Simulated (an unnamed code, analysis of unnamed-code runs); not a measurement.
**The self-interstitial Al_i (4-fold void) in Al2ZnS4 (Fd-3m) at charge +2**

One charge state (+2) of a self-interstitial in Al2ZnS4 (Fd-3m), run in a cell of 56 host atoms with 1 Al put in.

Program: the unnamed code. Level of theory: plane-wave PAW DFT, PBEsol; relaxation and single points of a defect supercell at fixed charge in a uniform background. Results are calculated unless marked as measured.

## Step 1: The structure

The cell holds 57 atoms: 17 Al, 8 Zn and 32 S. Cell: a = 9.974 Å, b = 9.974 Å, c = 9.974 Å, α = 90.0°, β = 90.0°, γ = 90.0°. It derives from Al2ZnS4 (space group Fd-3m). Nearest the centre at fractional (0.413, 0.125, 0.337): Al57 at 0.00 Å, S47 at 2.22 Å, S25 at 2.22 Å, Zn23 at 2.23 Å, Zn17 at 2.23 Å, S33 at 2.64 Å, S30 at 2.64 Å, Al11 at 2.99 Å. The cell carries charge +2.

Screening for the image-charge correction: ε∞ = 6.54, ε0 = 11.04, from a response run on this crystal (DFPT, PBEsol) at that run's own cell.

The cell's shortest repeat is 10.0 Å.

The run is spin-polarised, with the moment locked to 1 μB.

## Step 2: Relaxation, PBEsol

Random displacements of about 0.05 Å break the site symmetry at the start, so that the relaxation can reach a distorted minimum if there is one. Forces are taken at the zone centre alone. The cell holds 2 electrons fewer than the neutral one, with a uniform background that keeps it neutral on the whole. The electron count is odd, so at least one spin is unpaired; this run locks the moment at 1 μB.

Input file qp2_M1.relax_smeared/input.yaml:

```yaml
crystal:
  lattice:
    - [9.9740448, 0.0, 0.0]
    - [0.0, 9.9740448, 0.0]
    - [0.0, 0.0, 9.9740448]
  atoms:
    - { symbol: Al, position: [0.375, 0.375, 0.625] }
    - { symbol: Al, position: [0.375, 0.875, 0.125] }
    - { symbol: Al, position: [0.875, 0.375, 0.125] }
    - { symbol: Al, position: [0.875, 0.875, 0.625] }
    - { symbol: Al, position: [0.375, 0.125, 0.875] }
    - { symbol: Al, position: [0.375, 0.625, 0.375] }
    - { symbol: Al, position: [0.875, 0.125, 0.375] }
    - { symbol: Al, position: [0.875, 0.625, 0.875] }
    - { symbol: Al, position: [0.125, 0.125, 0.625] }
    - { symbol: Al, position: [0.125, 0.625, 0.125] }
    - { symbol: Al, position: [0.625, 0.125, 0.125] }
    - { symbol: Al, position: [0.625, 0.625, 0.625] }
    - { symbol: Al, position: [0.125, 0.375, 0.875] }
    - { symbol: Al, position: [0.125, 0.875, 0.375] }
    - { symbol: Al, position: [0.625, 0.375, 0.375] }
    - { symbol: Al, position: [0.625, 0.875, 0.875] }
    - { symbol: Zn, position: [0.25, 0.25, 0.25] }
    - { symbol: Zn, position: [0.25, 0.75, 0.75] }
    - { symbol: Zn, position: [0.75, 0.25, 0.75] }
    - { symbol: Zn, position: [0.75, 0.75, 0.25] }
    - { symbol: Zn, position: [0.0, 0.0, 0.0] }
    - { symbol: Zn, position: [0.0, 0.5, 0.5] }
    - { symbol: Zn, position: [0.5, 0.0, 0.5] }
    - { symbol: Zn, position: [0.5, 0.5, 0.0] }
    - { symbol: S, position: [0.38406687, 0.11593313, 0.11593313] }
    - { symbol: S, position: [0.38406687, 0.61593313, 0.61593313] }
    - { symbol: S, position: [0.88406687, 0.11593313, 0.61593313] }
    - { symbol: S, position: [0.88406687, 0.61593313, 0.11593313] }
    - { symbol: S, position: [0.36593313, 0.36593313, 0.86593313] }
    - { symbol: S, position: [0.36593313, 0.86593313, 0.36593313] }
    - { symbol: S, position: [0.86593313, 0.36593313, 0.36593313] }
    - { symbol: S, position: [0.86593313, 0.86593313, 0.86593313] }
    - { symbol: S, position: [0.38406687, 0.38406687, 0.38406687] }
    - { symbol: S, position: [0.38406687, 0.88406687, 0.88406687] }
    - { symbol: S, position: [0.88406687, 0.38406687, 0.88406687] }
    - { symbol: S, position: [0.88406687, 0.88406687, 0.38406687] }
    - { symbol: S, position: [0.36593313, 0.13406687, 0.63406687] }
    - { symbol: S, position: [0.36593313, 0.63406687, 0.13406687] }
    - { symbol: S, position: [0.86593313, 0.13406687, 0.13406687] }
    - { symbol: S, position: [0.86593313, 0.63406687, 0.63406687] }
    - { symbol: S, position: [0.13406687, 0.36593313, 0.63406687] }
    - { symbol: S, position: [0.13406687, 0.86593313, 0.13406687] }
    - { symbol: S, position: [0.63406687, 0.36593313, 0.13406687] }
    - { symbol: S, position: [0.63406687, 0.86593313, 0.63406687] }
    - { symbol: S, position: [0.13406687, 0.13406687, 0.86593313] }
    - { symbol: S, position: [0.13406687, 0.63406687, 0.36593313] }
    - { symbol: S, position: [0.63406687, 0.13406687, 0.36593313] }
    - { symbol: S, position: [0.63406687, 0.63406687, 0.86593313] }
    - { symbol: S, position: [0.11593313, 0.38406687, 0.11593313] }
    - { symbol: S, position: [0.11593313, 0.88406687, 0.61593313] }
    - { symbol: S, position: [0.61593313, 0.38406687, 0.61593313] }
    - { symbol: S, position: [0.61593313, 0.88406687, 0.11593313] }
    - { symbol: S, position: [0.11593313, 0.11593313, 0.38406687] }
    - { symbol: S, position: [0.11593313, 0.61593313, 0.88406687] }
    - { symbol: S, position: [0.61593313, 0.11593313, 0.88406687] }
    - { symbol: S, position: [0.61593313, 0.61593313, 0.38406687] }
    - { symbol: Al, position: [0.413281, 0.125, 0.336719] }
  host:
    repeats: [1, 1, 1]
    atoms:
      - { symbol: Al, position: [0.375, 0.375, 0.625] }
      - { symbol: Al, position: [0.375, 0.875, 0.125] }
      # ... 54 more atoms of the perfect host
total_charge: 2
basis:
  ecutwfc: 420
  xc_grid: 2
hamiltonian:
  xc: pbesol
kpoints:
  mp_grid: { grid: [1, 1, 1] }
magnetization:
  spin_polarized: true
  initial_magnetization: 1
  spin_locking: { lock_magnetization: hard }
scf:
  occupations: { method: fermi_dirac, width: 0.01 }
  max_iter: 60
output:
  forces: true
  charged_corrections:
    epsilon: 6.54
    static_epsilon: 11.04
    defect_position: [0.413281, 0.125, 0.336719]
relax:
  f_tol: 0.01
  max_steps: 80
  random_displacement: { amplitude: 0.05, seed: 640 }
checkpoint:
  write: "../qp2_M1.relax_smeared.run"
  compress: false
  write_wavefunctions: true
  write_every: 100000
```

Launch:

```console
> dft run input.yaml --threads 4 --pin off --max-ram 7536MiB --backend cpu --events-out ev --progress --plain --runs-dir out
```

Numbers of over 12 decimals in the logs are rounded to 6 here.

The log of the run:

```text
[... repeated set-up lines and file paths are left out, and long positions are rounded to six places ...]
Engine: dft, aarch64-unknown-linux-gnu
Pseudopotentials: kind: paw
Pseudopotential: Al, paw, valence charge 3, recommended cutoff 420 eV (normal), Al.paw
Pseudopotential: Zn, paw, valence charge 12, recommended cutoff 420 eV (normal), Zn.paw
Pseudopotential: S, paw, valence charge 6, recommended cutoff 420 eV (normal), S.paw
Functional definition: PBEsol
  exchange = pbesol_x
  correlation = pbesol_c
Crystal: 57 atoms, lattice volume = 992.234 Å³
Basis set: ecut = 420 eV, 19381 PW (Γ), exchange–correlation on 144×144×144 points (8 copies of the dense FFT grid, shifted against one another)
Bands: 226, of which v1, the nominal top of the filled ones, is band 169 counted from 1 (168 counted from 0)
Symmetry: 1 space group operations
k-points: 1
Non-local potential: Al, projectors of the file, l = 0: 2, l = 1: 2, l = 2: 1
Non-local potential: Zn, projectors of the file, l = 0: 2, l = 1: 2, l = 2: 3, l = 3: 1
Non-local potential: S, projectors of the file, l = 0: 2, l = 1: 2, l = 2: 2
PAW form: soft (Blöchl's): semilocal exchange-correlation on the pseudo side does not see the compensation charge
PAW frozen core: Al, regenerated for the run's functional, and the local potential with it (the file was generated under x = pbe(κ = 0.804, μ = 0.219515), c = pbe(β = 0.066725))
PAW frozen core: Zn, regenerated for the run's functional, and the local potential with it (the file was generated under x = pbe(κ = 0.804, μ = 0.219515), c = pbe(β = 0.066725))
PAW frozen core: S, regenerated for the run's functional, and the local potential with it (the file was generated under x = pbe(κ = 0.804, μ = 0.219515), c = pbe(β = 0.066725))
PAW one-centre angular grid: Al, 110 points (default); XC on 64 Gauss nodes
PAW one-centre angular grid: Zn, 590 points (default); XC on 64 Gauss nodes
PAW one-centre angular grid: S, 110 points (default); XC on 64 Gauss nodes
Initial density: superposition of atomic densities (chi_scale 0.1, normalization cell, long waves kept (reshape's long-wave potential 0.14 eV rms))
Starting moments: Σ|m| = 1 μB on 57 of 57 sites
Initial wavefunctions: pseudopotential atomic-orbital guess
Functional: x = pbesol(κ = 0.804, μ = 0.123457), c = pbesol(β = 0.046)
SCF iter   1: F=—  HF=-63558.654908 eV  |F-HF|=—  |Δ(HF+E_count)|=         —  Δρ=2.87e-2 (↑2.78e-2 ↓2.87e-2)  dr2=2.48e1  dr2_m=2.77e-2  M=1.000 μB ∫|m|=1.006 μB  β_m=0.30  ethr=3.10e-3  ⟨swp⟩=8.0  Hψ=2114  notcnv=0  defer=49
preconditioner: auto → Resta (q_TF=auto, 2.279 Å⁻¹)  ε∞=4.6  [insulator: Δε(μ)=1.054 eV  Ē_g=11.340 eV  σ=0.010 eV  W_gap=1.00  n_scr=202 (ndim 8)  ℏωp=21.6 eV  f_vac=0.000  D(μ)=0.00/eV (n_scr^D=0)  ε∞_Penn≈4.6]
spin=Collinear: Resta preconditioning applied to the charge; magnetization (m = ρ↑ − ρ↓) channel mixes plain (no charge-response kernel on spin).
SCF iter   2: F=—  HF=-63553.299005 eV  |F-HF|=—  |Δ(HF+E_count)|=    5.36e0  Δρ=1.66e-2 (↑1.61e-2 ↓1.66e-2)  dr2=9.39e0  dr2_m=1.39e-2  M=1.000 μB ∫|m|=1.013 μB  β_m=0.48  ethr=3.10e-3  ⟨swp⟩=2.0  Hψ=802  notcnv=0  defer=106
SCF iter   3: F=—  HF=-63550.377601 eV  |F-HF|=—  |Δ(HF+E_count)|=    2.92e0  Δρ=6.08e-3 (↑5.92e-3 ↓6.08e-3)  dr2=1.22e0  dr2_m=1.68e-3  M=1.000 μB ∫|m|=1.050 μB  β_m=0.52  ethr=2.78e-3  ⟨swp⟩=2.0  Hψ=534  notcnv=0  defer=106
SCF iter   4: F=—  HF=-63550.164450 eV  |F-HF|=—  |Δ(HF+E_count)|=   2.13e-1  Δρ=2.40e-3 (↑2.36e-3 ↓2.40e-3)  dr2=1.34e-1  dr2_m=1.07e-4  M=1.000 μB ∫|m|=1.078 μB  β_m=0.76  ethr=3.61e-4  ⟨swp⟩=2.0  Hψ=802  notcnv=0  defer=106
SCF iter   5: F=—  HF=-63550.200115 eV  |F-HF|=—  |Δ(HF+E_count)|=   3.57e-2  Δρ=7.22e-4 (↑6.92e-4 ↓7.22e-4)  dr2=1.48e-2  dr2_m=5.64e-6  M=1.000 μB ∫|m|=1.088 μB  β_m=0.70  ethr=3.99e-5  ⟨swp⟩=3.0  Hψ=630  notcnv=0  defer=106
SCF iter   6: F=—  HF=-63550.198349 eV  |F-HF|=—  |Δ(HF+E_count)|=   1.77e-3  Δρ=4.56e-4 (↑4.47e-4 ↓4.56e-4)  dr2=5.09e-3  dr2_m=1.07e-6  M=1.000 μB ∫|m|=1.090 μB  β_m=0.57  ethr=4.39e-6  ⟨swp⟩=2.0  Hψ=802  notcnv=0  defer=106
SCF iter   7: F=—  HF=-63550.196446 eV  |F-HF|=—  |Δ(HF+E_count)|=   1.90e-3  Δρ=1.18e-4 (↑1.18e-4 ↓1.18e-4)  dr2=6.02e-4  dr2_m=1.61e-7  M=1.000 μB ∫|m|=1.090 μB  β_m=0.78  ethr=1.51e-6  ⟨swp⟩=2.0  Hψ=628  notcnv=0  defer=106
SCF iter   8: F=—  HF=-63550.197724 eV  |F-HF|=—  |Δ(HF+E_count)|=   1.28e-3  Δρ=2.92e-5 (↑2.89e-5 ↓2.92e-5)  dr2=5.66e-5  dr2_m=8.97e-9  M=1.000 μB ∫|m|=1.090 μB  β_m=0.83  ethr=1.79e-7  ⟨swp⟩=2.0  Hψ=602  notcnv=0  defer=106
SCF iter   9: F=—  HF=-63550.197766 eV  |F-HF|=—  |Δ(HF+E_count)|=   4.15e-5  Δρ=1.90e-5 (↑1.88e-5 ↓1.90e-5)  dr2=9.02e-6  dr2_m=2.55e-9  M=1.000 μB ∫|m|=1.090 μB  β_m=0.83  ethr=1.68e-8  ⟨swp⟩=2.0  Hψ=619  notcnv=0  defer=106
SCF iter  10: F=—  HF=-63550.197770 eV  |F-HF|=—  |Δ(HF+E_count)|=   4.27e-6  Δρ=1.48e-5 (↑1.47e-5 ↓1.48e-5)  dr2=5.09e-6  dr2_m=1.08e-9  M=1.000 μB ∫|m|=1.090 μB  β_m=0.65  ethr=7.42e-10  ⟨swp⟩=4.0  Hψ=1387  notcnv=0
SCF iter  11: F=-63550.197768 eV  HF=-63550.197768 eV  |F-HF|=1.18e-8  |Δ(HF+E_count)|=   2.44e-6  Δρ=2.69e-6 (↑2.69e-6 ↓2.68e-6)  dr2=2.18e-7  dr2_m=2.97e-10  M=1.000 μB ∫|m|=1.090 μB  ethr=7.42e-10  ⟨swp⟩=2.0  Hψ=1237  notcnv=0
SCF 1 converged in 11 iterations: F = -63550.197768 eV  dr2 = 2.18e-7
  greatest PAW one-centre occupation: 0.985 electrons in one spin orbital (limit 2), on the Zn atom at site 16 (counted from 0), in its partial waves of l = 2
relax step   1: F+E_penalty+E_count = -63550.19776767 eV  Δ(F+E_penalty+E_count) = +0.000e0 eV  max|allowed force component| = 2.461e0 eV/Å  Δτ_max = 0.0000 Å  (11 SCF iters, dr2 threshold 2.50e-6 eV, accepted)
[... the SCF cycles and remarks between the steps are left out from here to the last step ...]
relax step   2: F+E_penalty+E_count = -63551.76320230 eV  Δ(F+E_penalty+E_count) = -1.565e0 eV  max|allowed force component| = 1.352e0 eV/Å  Δτ_max = 0.1462 Å  (6 SCF iters, dr2 threshold 1.00e-4 eV, accepted)
relax step   3: F+E_penalty+E_count = -63552.42114120 eV  Δ(F+E_penalty+E_count) = -6.579e-1 eV  max|allowed force component| = 5.314e-1 eV/Å  Δτ_max = 0.2000 Å  (6 SCF iters, dr2 threshold 1.00e-4 eV, accepted)
relax step   4: F+E_penalty+E_count = -63552.54930667 eV  Δ(F+E_penalty+E_count) = -1.282e-1 eV  max|allowed force component| = 6.164e-2 eV/Å  Δτ_max = 0.2000 Å  (6 SCF iters, dr2 threshold 4.37e-5 eV, accepted)
relax step   5: F+E_penalty+E_count = -63552.55289434 eV  Δ(F+E_penalty+E_count) = -3.588e-3 eV  max|allowed force component| = 5.615e-3 eV/Å  Δτ_max = 0.0206 Å  (6 SCF iters, dr2 threshold 2.37e-7 eV, accepted)
iter 1 solved again at ethr=4.55e-11 eV; its pass at ethr=3.10e-3 eV (dr2=1.53e-7 eV) is discarded
SCF iter   1: F=—  HF=-63552.552894 eV  |F-HF|=—  |Δ(HF+E_count)|=         —  Δρ=2.20e-6 (↑2.20e-6 ↓2.13e-6)  dr2=1.53e-7  dr2_m=5.47e-10  M=1.000 μB ∫|m|=1.097 μB  β_m=0.30  ethr=4.55e-11  ⟨swp⟩=1.0  Hψ=1254  notcnv=0  defer=106
iter 2 did not close the SCF: its close was put off for a magnetic moment that had not settled (scf_convergence_deferred on its scf_iter line)
SCF iter   2: F=-63552.552894 eV  HF=-63552.552894 eV  |F-HF|=2.39e-9  |Δ(HF+E_count)|=   2.10e-8  Δρ=1.34e-6 (↑1.34e-6 ↓1.34e-6)  dr2=6.96e-8  dr2_m=3.42e-10  M=1.000 μB ∫|m|=1.097 μB  β_m=0.42  ethr=2.97e-11  ⟨swp⟩=2.0  Hψ=1199  notcnv=0
SCF iter   3: F=-63552.552894 eV  HF=-63552.552894 eV  |F-HF|=7.28e-12  |Δ(HF+E_count)|=   4.07e-9  Δρ=7.57e-7 (↑7.57e-7 ↓7.54e-7)  dr2=2.33e-8  dr2_m=1.09e-10  M=1.000 μB ∫|m|=1.097 μB  ethr=2.07e-11  ⟨swp⟩=2.0  Hψ=926  notcnv=0
SCF 6 converged in 3 iterations: F = -63552.552894 eV  dr2 = 2.33e-8
relax step   6: F+E_penalty+E_count = -63552.55289441 eV  Δ(F+E_penalty+E_count) = -7.158e-8 eV  max|allowed force component| = 5.677e-3 eV/Å  Δτ_max = 0.0000 Å  (3 SCF iters, accepted)
NSCF: frozen V_eff on 1 k-points
the band table was solved once a step of the walk had ended and its energy, with any forces and stress, was formed, with the checks that follow a solve (2155 applications of the Hamiltonian). They found nothing against the state; [...]
SCF converged after 3 iterations
Magnetization: 1.0000 μB (169.0000 up, 168.0000 down)
Absolute magnetization: 1.0989 μB (∫|ρ↑−ρ↓|, with the PAW one-centre terms)
Spin contamination: 0.0008 ħ² per cell (⟨S²⟩ above its minimum at these occupations)
Per-site moments (μB) at R_I (Å): [(0.00260433, 0.977990), (0.00260362, 0.977916), (0.0015332, 0.977384), [... 54 left out ...]
Free energy (F): -63552.552894 eV
Harris-Foulkes:  -63552.552894 eV  (|F-HF|=7.28e-12)
Internal energy: -63552.552894 eV  (E = F + TS)
E sigma→0 (E₀):  -63552.552894 eV
Fermi energy:    7.929368 (↑ 8.295066, ↓ 7.221675) eV
--- Per-component energies (eV) ---
  E_band       = 362.113069
  E_kinetic    = 4920.569244
  E_local      = -20212.588619  (includes V_loc(G=0)·N_el)
  E_nonlocal   = 5989.041893
  E_hartree    = 8394.369942
  E_xc         = -4849.578274
  E_vxc        = -3738.188437  (∫ρ·V_xc dr)
  E_paw        = -40747.707555  (= ΣΔE_a)
  E_vpaw       = -3385.459211  (= ΣTr[D̂ρ^β])
  E_aug_tail   = -0.002841  (compensation charges beyond the density's cutoff)
  E_ewald      = -17055.343266
  E_core_change = 8.686581  (= ΣΔE_core)
  E_smearing   = -0.000000  (= −TS)
  E_closure    = -0.000000  (closes the sum)
  E_deformation_potential = 27.267398  (in the stress; not in F)
  Σ components = -63552.552894   (vs F -63552.552894, Δ=0.00e0)
--- Forces (eV/Å), atoms counted from 1 ---
  atom   1  Al    -0.00010142    -0.00185851    -0.00242805
  atom   2  Al    -0.00038846     0.00096662     0.00290432
  [... 8 atoms left out ...]
  atom  11  Al    -0.00314451    -0.00080336     0.00246044
  [... 5 atoms left out ...]
  atom  17  Zn    -0.00209593     0.00426028    -0.00567682
  [... 5 atoms left out ...]
  atom  23  Zn     0.00488046    -0.00503343     0.00246571
  [... 1 atom left out ...]
  atom  25  S     -0.00220109     0.00349171     0.00391773
  [... 4 atoms left out ...]
  atom  30  S      0.00234276     0.00227835     0.00184580
  [... 2 atoms left out ...]
  atom  33  S     -0.00321404    -0.00348371    -0.00329356
  [... 3 atoms left out ...]
  atom  37  S      0.00290562    -0.00216768    -0.00445063
  [... 9 atoms left out ...]
  atom  47  S     -0.00435800    -0.00316409     0.00163621
  [... 5 atoms left out ...]
  atom  53  S      0.00226331     0.00155657    -0.00295816
  [... 3 atoms left out ...]
  atom  57  Al    -0.00037683     0.00126534     0.00123258
  max |Σ_I F_I| component: 1.11e-5 eV/Å
--- Charged-cell corrections in eV (Makov–Payne, q = +2.000 e, ε = 11.040) ---
  F (periodic)     = -63552.552894  (uncorrected; the corrections below are reported, never added to it)
  E_corr1          = +0.742072  (monopole, q²α_M/2εL)
  F Makov-Payne    = -63551.810822  (F + E_corr1; no measured alignment; for a localised charge, not one spread in a band: unchecked)
  no potential alignment in this run, which stands beside a crystal: run the host's input off dft write-host-input, and read the two finished runs by dft place-levels (neither reads a slab, a wire or a sheet, whose cell leaves a vacuum)
--- Band table (eV) ---
  k-point 0 ↑: bands = ["-7.6237", "-6.8545", "-6.7851", "-6.7659", [... 218 left out ...] "13.6079", "13.6081", "13.7023", "13.7024"]
  k-point 0 ↓: bands = ["-7.6045", "-6.8384", "-6.7773", "-6.7544", [... 218 left out ...] "13.6200", "13.6202", "13.7430", "13.7432"]
--- Relaxed structure (6 steps of the walk, 6 accepted, 0 SCFs on fresh bases) ---
  F+E_penalty+E_count = -63552.55289441 eV   max|allowed force component| = 5.677e-3 eV/Å
  atoms:
    - { symbol: Al, position: [0.375453, 0.378985, 0.628792] }
    - { symbol: Al, position: [0.375445, 0.870646, 0.120419] }
    [... 8 atoms left out ...]
    - { symbol: Al, position: [0.629614, 0.124812, 0.120415] }
    [... 5 atoms left out ...]
    - { symbol: Zn, position: [0.228180, 0.271979, 0.227701] }
    [... 5 atoms left out ...]
    - { symbol: Zn, position: [0.522470, -0.022183, 0.521963] }
    [... 1 atom left out ...]
    - { symbol: S, position: [0.380965, 0.119255, 0.125923] }
    [... 4 atoms left out ...]
    - { symbol: S, position: [0.369897, 0.876120, 0.369081] }
    [... 2 atoms left out ...]
    - { symbol: S, position: [0.381057, 0.373454, 0.380232] }
    [... 3 atoms left out ...]
    - { symbol: S, position: [0.369799, 0.130428, 0.623330] }
    [... 9 atoms left out ...]
    - { symbol: S, position: [0.624157, 0.130363, 0.369076] }
    [... 5 atoms left out ...]
    - { symbol: S, position: [0.126769, 0.119199, 0.380250] }
    [... 3 atoms left out ...]
    - { symbol: Al, position: [0.375572, 0.124640, 0.374344] }
```

Run time: 49 s. Hardware: 4 threads of Arm Neoverse V2, shared host; peak memory 1.7 GiB; 3.2 min of CPU time.

Step by step:

| step | energy less that of the first step (eV) | largest force component (eV/Å) |
| --- | --- | --- |
| 1 | 0.0000 | 2.4614 |
| 2 | -1.5654 | 1.3516 |
| 3 | -2.2234 | 0.5314 |
| 4 | -2.3515 | 0.0616 |
| 5 | -2.3551 | 0.0056 |
| 6 | -2.3551 | 0.0057 |

The atoms that moved most (Å, from the sites as typed, ahead of the random displacement, the mean shift of all atoms taken out):

| atom | dx | dy | dz | length |
| --- | --- | --- | --- | --- |
| Al57 | -0.374 | -0.002 | 0.372 | 0.528 |
| Zn23 | 0.226 | -0.219 | 0.216 | 0.382 |
| Zn17 | -0.215 | 0.221 | -0.225 | 0.382 |
| S44 | 0.131 | -0.124 | 0.118 | 0.215 |
| S49 | -0.118 | 0.124 | -0.131 | 0.215 |
| S53 | 0.110 | 0.035 | -0.041 | 0.123 |
| S37 | 0.041 | -0.034 | -0.110 | 0.122 |
| S30 | 0.042 | 0.104 | 0.029 | 0.115 |

The largest force component ends at 0.0057 eV/Å, within the tolerance of 0.01 eV/Å. The energy fell by 2.36 eV, counted from the randomly displaced start.

Neighbours of Al57 at the end:

| atom | distance (Å) |
| --- | --- |
| S25 | 2.479 |
| S30 | 2.480 |
| S47 | 2.481 |
| S53 | 2.483 |
| S33 | 2.483 |
| S37 | 2.485 |
| Zn23 | 2.541 |
| Zn17 | 2.542 |

[end of part 1 of 2]

[Logs are printed without paths, hosts, clocks, repeated set-up lines and the standing remarks that a program may print on its own settings, such as how far it seeks lower states.]

[Hosts, paths, dates, database ids (printed as entryN), source tags and the programs' standing remarks are cut or masked in the printed files.]

[A defect's name tells the site on which it was built; relaxed atoms can leave that site.]

[For some hosts the program warned that the k-mesh of the response run may be too coarse for force constants and the static dielectric constant; such warnings are not shown here.]
